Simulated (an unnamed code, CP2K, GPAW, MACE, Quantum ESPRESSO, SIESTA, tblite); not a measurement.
**Running CsCl-type VRu, displaced supercell (54 atoms) with tblite**

How near does tblite come to plane waves for CsCl-type VRu, displaced supercell (54 atoms)?

Main program and level: tblite 0.8.0; the method is named at each step.

## (1) The starting structure

The cell holds 54 atoms: 27 V and 27 Ru. Cell: a = 8.970 Å, b = 8.970 Å, c = 8.970 Å, α = 90.0°, β = 90.0°, γ = 90.0°. It derives from VRu (CsCl-type), repeated 3×3×3. CsCl-type VRu (a = 2.99 Å), 3 x 3 x 3 conventional cells; every coordinate displaced by a Gaussian of 0.02 Å. Then every atom was moved at random, 0.05 Å r.m.s. a Cartesian component.

The yardstick, on the same geometry:

| Item | Value |
| --- | --- |
| method | Kohn-Sham DFT, PBE, SSSP efficiency 1.3.0 pseudopotentials, plane waves (Quantum ESPRESSO 7.5); sssp-pbe-1.3.0-efficiency, cutoffs 45/360 Ry, Γ point |
| r.m.s. force component | 0.5492 eV/Å |
| longest force | 2.035 eV/Å |
| pressure | 5.054 GPa |
| time | 1.8 min on 4 MPI ranks of Arm Neoverse V2, shared host |
| CPU time | 7.1 min |

## (2) GFN1-xTB

Method: GFN1-xTB tight binding, diagonalisation.

File run.py:

```python
import numpy as np
from ase.io import read
from tblite.ase import TBLite

atoms = read("structure.xyz")
atoms.calc = TBLite(method="GFN1-xTB", electronic_temperature=580, accuracy=1.0, max_iterations=250, mixer_damping=0.1, verbosity=1)
energy = atoms.get_potential_energy()
forces = atoms.get_forces()
print(f"energy {energy:.6f} eV")
print("forces (eV/A)")
for i, (a, f) in enumerate(zip(atoms, forces)):
    print(f"{i:4d} {a.symbol:2s} {f[0]:10.5f} {f[1]:10.5f} {f[2]:10.5f}")
stress = -atoms.get_stress(voigt=False) * 160.21766
print("stress (GPa, compression positive)")
for row in stress:
    print(" ".join(f"{x:10.4f}" for x in row))
print("charges (e)")
print(np.array2string(atoms.get_charges(), precision=4, suppress_small=True, max_line_width=110, threshold=100000))
```

File structure.xyz:

```xyz
54
Lattice="8.97000 0.00000 0.00000 0.00000 8.97000 0.00000 0.00000 0.00000 8.97000" Properties=species:S:1:pos:R:3 pbc="T T T"
V 8.94919 0.04790 0.05552
Ru 1.57011 1.43385 1.57827
V 0.06109 8.92371 2.95678
Ru 1.43260 1.50400 4.59237
V 0.00072 8.86290 5.98765
Ru 1.45942 1.37564 7.42142
V 8.95735 3.03688 8.89698
Ru 1.48346 4.47576 1.46023
V 0.02009 2.96701 3.06532
Ru 1.49898 4.50976 4.36695
V 8.95170 2.90727 6.03950
Ru 1.52804 4.57551 7.55095
V 8.88945 6.05251 8.88165
Ru 1.40623 7.54861 1.58625
V 8.91430 5.99106 2.91274
Ru 1.49207 7.44815 4.48123
V 8.94758 6.02901 5.92747
Ru 1.45296 7.55355 7.52323
V 3.07841 8.96157 0.10764
Ru 4.51496 1.49925 1.54158
V 3.07617 8.94318 3.05141
Ru 4.47056 1.49934 4.50796
V 3.05124 8.90030 5.95599
Ru 4.50258 1.48086 7.58638
V 3.01679 2.94153 0.06790
Ru 4.46527 4.49783 1.55881
V 2.92664 2.97275 2.99230
Ru 4.47971 4.50429 4.42302
V 2.98656 2.98459 6.01959
Ru 4.55811 4.46930 7.50762
V 2.93247 6.02533 8.85895
Ru 4.46921 7.53184 1.51692
V 2.99903 5.93706 2.99544
Ru 4.57587 7.43981 4.54797
V 3.00136 6.03268 5.98505
Ru 4.43638 7.47273 7.52691
V 6.01044 0.09284 0.03418
Ru 7.49605 1.53988 1.49306
V 5.91096 8.92721 2.93050
Ru 7.47353 1.48355 4.47576
V 6.05188 0.06871 5.95760
Ru 7.49650 1.47000 7.51381
V 6.01492 2.91381 0.07553
Ru 7.49847 4.40723 1.45538
V 5.97976 3.00558 3.01823
Ru 7.53543 4.55828 4.63300
V 5.95949 2.90655 6.06776
Ru 7.46950 4.55210 7.44295
V 5.95115 5.97420 8.95601
Ru 7.47928 7.37478 1.56491
V 5.92765 5.97402 2.95337
Ru 7.54601 7.44680 4.55021
V 5.85580 6.00891 6.02228
Ru 7.41030 7.41039 7.53794
```

Launch:

```
> OMP_NUM_THREADS=1 python run.py > output.txt
```

The log of the run:

```text
------------------------------------------------------------
  cycle        total energy    energy error   density error
------------------------------------------------------------
      1      2.309255504189   2.6147355E+00   1.9679841E+00
      2     -119.7309905504  -1.2204025E+02   1.6266768E+00
      3      226.9175655165   3.4664856E+02   2.3684340E+00
      4     -97.13298309168  -3.2405055E+02   1.1106449E+00
      5     -27.90762659037   6.9225357E+01   1.5523244E+00
      6     -98.31187274929  -7.0404246E+01   1.4659216E+00
      7     -84.54209150672   1.3769781E+01   1.6273884E+00
      8     -101.2682180908  -1.6726127E+01   8.1983710E-01
      9     -58.09885084728   4.3169367E+01   1.0940655E+00
     10     -108.9852762572  -5.0886425E+01   7.0050322E-01
     11     -122.1341123286  -1.3148836E+01   5.8013650E-01
     12     -116.2473871436   5.8867252E+00   6.5366534E-01
     13     -129.4619378323  -1.3214551E+01   4.1912052E-01
     14     -105.5607535733   2.3901184E+01   8.0242129E-01
     15     -127.0079969129  -2.1447243E+01   3.9157980E-01
     16     -128.8794001223  -1.8714032E+00   3.7357108E-01
     17     -130.2566663853  -1.3772663E+00   3.1149389E-01
     18     -134.6095532468  -4.3528869E+00   1.6158822E-01
     19     -134.4084397562   2.0111349E-01   1.6010056E-01
     20     -134.6432038831  -2.3476413E-01   1.4908551E-01
     21     -134.3505434101   2.9266047E-01   1.5350796E-01
     22     -134.9318107185  -5.8126731E-01   1.0040878E-01
     23     -134.7133629093   2.1844781E-01   1.0704744E-01
     24     -135.1704025507  -4.5703964E-01   5.8189637E-02
[...]
48     -135.2612787323  -3.7407199E-07   1.0655978E-04
     49     -135.2612787333  -9.7742259E-10   9.8284962E-05
     50     -135.2612791344  -4.0107560E-07   3.6361399E-05
     51     -135.2612791108   2.3626285E-08   4.1919940E-05
     52     -135.2612791497  -3.8979238E-08   3.0205926E-05
     53     -135.2612791653  -1.5600534E-08   2.4726497E-05
     54     -135.2612791615   3.8139092E-09   2.2675778E-05
     55     -135.2612791748  -1.3233119E-08   1.1375402E-05
------------------------------------------------------------
energy -3680.646882 eV
forces (eV/A)
   0 V    -0.03826   -0.03851    0.02136
   1 Ru   -0.41824    0.34169   -0.26746
   2 V    -0.74386    0.61895    0.53557
   3 Ru    0.26304   -0.16573   -0.27106
   4 V    -0.18986    0.32223   -0.06410
   5 Ru    0.30735    0.46157    0.42415
   6 V     0.29448   -0.15945    0.02964
   7 Ru   -0.07679    0.09110    0.08032
   8 V    -0.17453    0.02503   -0.15884
   9 Ru   -0.07617   -0.08198    0.80702
  10 V     0.07017    0.24106   -0.10108
  11 Ru   -0.15526   -0.52819   -0.44785
  12 V     0.43165   -0.26611    0.41488
  13 Ru    0.79604   -0.78081   -0.71692
  14 V     0.20280   -0.45673    0.23208
  15 Ru    0.21085    0.04550    0.02968
  16 V     0.57432   -0.21841    0.53448
  17 Ru    0.22196   -0.24326    0.05393
  18 V    -0.45275    0.06185   -0.37326
  19 Ru   -0.08514    0.20004    0.18530
  20 V    -0.28346    0.06701    0.09471
  21 Ru    0.10084    0.09851    0.08405
  22 V    -0.05839    0.36398    0.07281
  23 Ru   -0.29176    0.02332   -0.53432
[...]
46 V    -0.01505    0.24787   -0.32917
  47 Ru    0.07027   -0.40157    0.17838
  48 V    -0.14787   -0.09157    0.30283
  49 Ru   -0.33238    0.56769   -0.28815
  50 V     0.31477   -0.05700    0.15757
  51 Ru   -0.70244    0.23388   -0.50273
  52 V     0.33735   -0.19910    0.02079
  53 Ru   -0.00963    0.63653   -0.27594
stress (GPa, compression positive)
   -9.1564    -0.1109     0.2907
   -0.1109    -9.0727    -0.0493
    0.2907    -0.0493    -9.1003
charges (e)
[ 0.0339 -0.0374  0.053  -0.041   0.0431 -0.0439  0.0419 -0.0493  0.0526 -0.0455  0.0389 -0.0423  0.0419
 -0.0414  0.0566 -0.0377  0.0627 -0.0378  0.0454 -0.0274  0.0061 -0.0368  0.0438 -0.0338  0.0378 -0.0425
  0.0404 -0.0408  0.0527 -0.0395  0.0481 -0.0329  0.0577 -0.0293 -0.0051 -0.035   0.0102 -0.038   0.0248
 -0.0431  0.023  -0.0288  0.0239 -0.0434  0.0565 -0.0475  0.031  -0.0411  0.0483 -0.0371  0.0261 -0.043
  0.0596 -0.0387]
```

Banners, paths, timers and routine set-up lines are dropped from the logs unmarked, and long logs keep their key lines alone; longer cuts are marked.

Numbers from this run, and their distance from the reference:

- r.m.s. force component: 0.3138 eV/Å
- r.m.s. difference of force components: 299 meV/Å
- longest difference of force vectors: 1115 meV/Å
- force difference over r.m.s. force: 54.44 %
- slope of forces against the reference's: 0.5151
- correlation of force components: 0.9014
- pressure: -9.11 GPa
- pressure difference: -14.16 GPa

Length of the force difference by element (eV/Å):

```csv
element,atoms,mean,most
Ru,27,0.48,1.1
V,27,0.47,0.87
```

A closer look about V35, whose charge lies farthest from its element's mean: 15 atoms, nearest first, numbered in the order of the input, with positions taken from that point.

```csv
atom,x,y,z,distance (Å),bonds,Mulliken charge (e),Fx,Fy,Fz (eV/Å)
V35,0.00,0.00,0.00,0.00,14,-0.01,-0.08,-0.27,0.02
Ru36,1.44,1.44,1.54,2.55,14,-0.04,0.28,0.26,-0.06
Ru34,1.57,1.41,-1.44,2.55,14,-0.03,-0.21,0.24,-0.37
Ru16,-1.51,1.42,-1.50,2.56,14,-0.04,0.21,0.05,0.03
Ru12,-1.47,-1.46,1.57,2.60,14,-0.04,-0.16,-0.53,-0.45
Ru28,1.48,-1.53,-1.56,2.64,14,-0.04,0.06,-0.26,0.58
Ru18,-1.55,1.52,1.54,2.66,14,-0.04,0.22,-0.24,0.05
Ru30,1.56,-1.56,1.52,2.68,14,-0.04,-0.50,-0.18,0.04
Ru10,-1.50,-1.52,-1.62,2.68,14,-0.05,-0.08,-0.08,0.81
V53,2.85,-0.02,0.04,2.85,14,0.06,0.34,-0.20,0.02
V23,0.05,2.87,-0.03,2.87,14,0.04,-0.06,0.36,0.07
V31,-0.07,-0.01,2.87,2.87,14,0.05,0.31,0.00,0.69
V33,0.00,-0.10,-2.99,2.99,14,0.06,0.00,0.32,-0.23
V17,-3.02,0.00,-0.06,3.02,14,0.06,0.57,-0.22,0.53
V29,-0.01,-3.05,0.03,3.05,14,0.05,0.02,0.06,0.01
```

Atoms are counted from 1 here, from 0 in the log.

Forces lie 54 % from the reference's.

## (3) What came out

```
force difference from the reference : tblite GFN1-xTB, 54 %
```

Tight binding differs by 54 % (tblite GFN1-xTB); it is another model, with fitted parameters of its own, and the xTB methods hold dispersion. Its pressure misses by -14.2 GPa. Periodic xTB results under one method name differ between programs and library versions. The reference's pressure holds the uncorrected Pulay stress of its 45 Ry basis, so small pressure differences, and their order, may be the reference's own error. The electron count is odd in QE PBE, sssp-1.3.0-efficiency, 45/360 Ry, and they have no spin polarisation, so the unpaired electron is spread evenly over both spins. The reference's pressure of 5.1 GPa belongs to a cell and atoms that aren't relaxed at this level. The electronic-structure runs sample only Γ, in a cell whose shortest periodic width is 9 Å, which is coarse for a cell with partly filled levels.

[Also dropped from logs without a mark: logging warnings of Python, and SIESTA's first energy breakdown and zero terms.]

[Logs are printed without paths, hosts, clocks, repeated set-up lines and the standing remarks that a program may print on its own settings, such as how far it seeks lower states.]

[Hosts, paths, dates, database ids (printed as entryN), source tags and the programs' standing remarks are cut or masked in the printed files.]
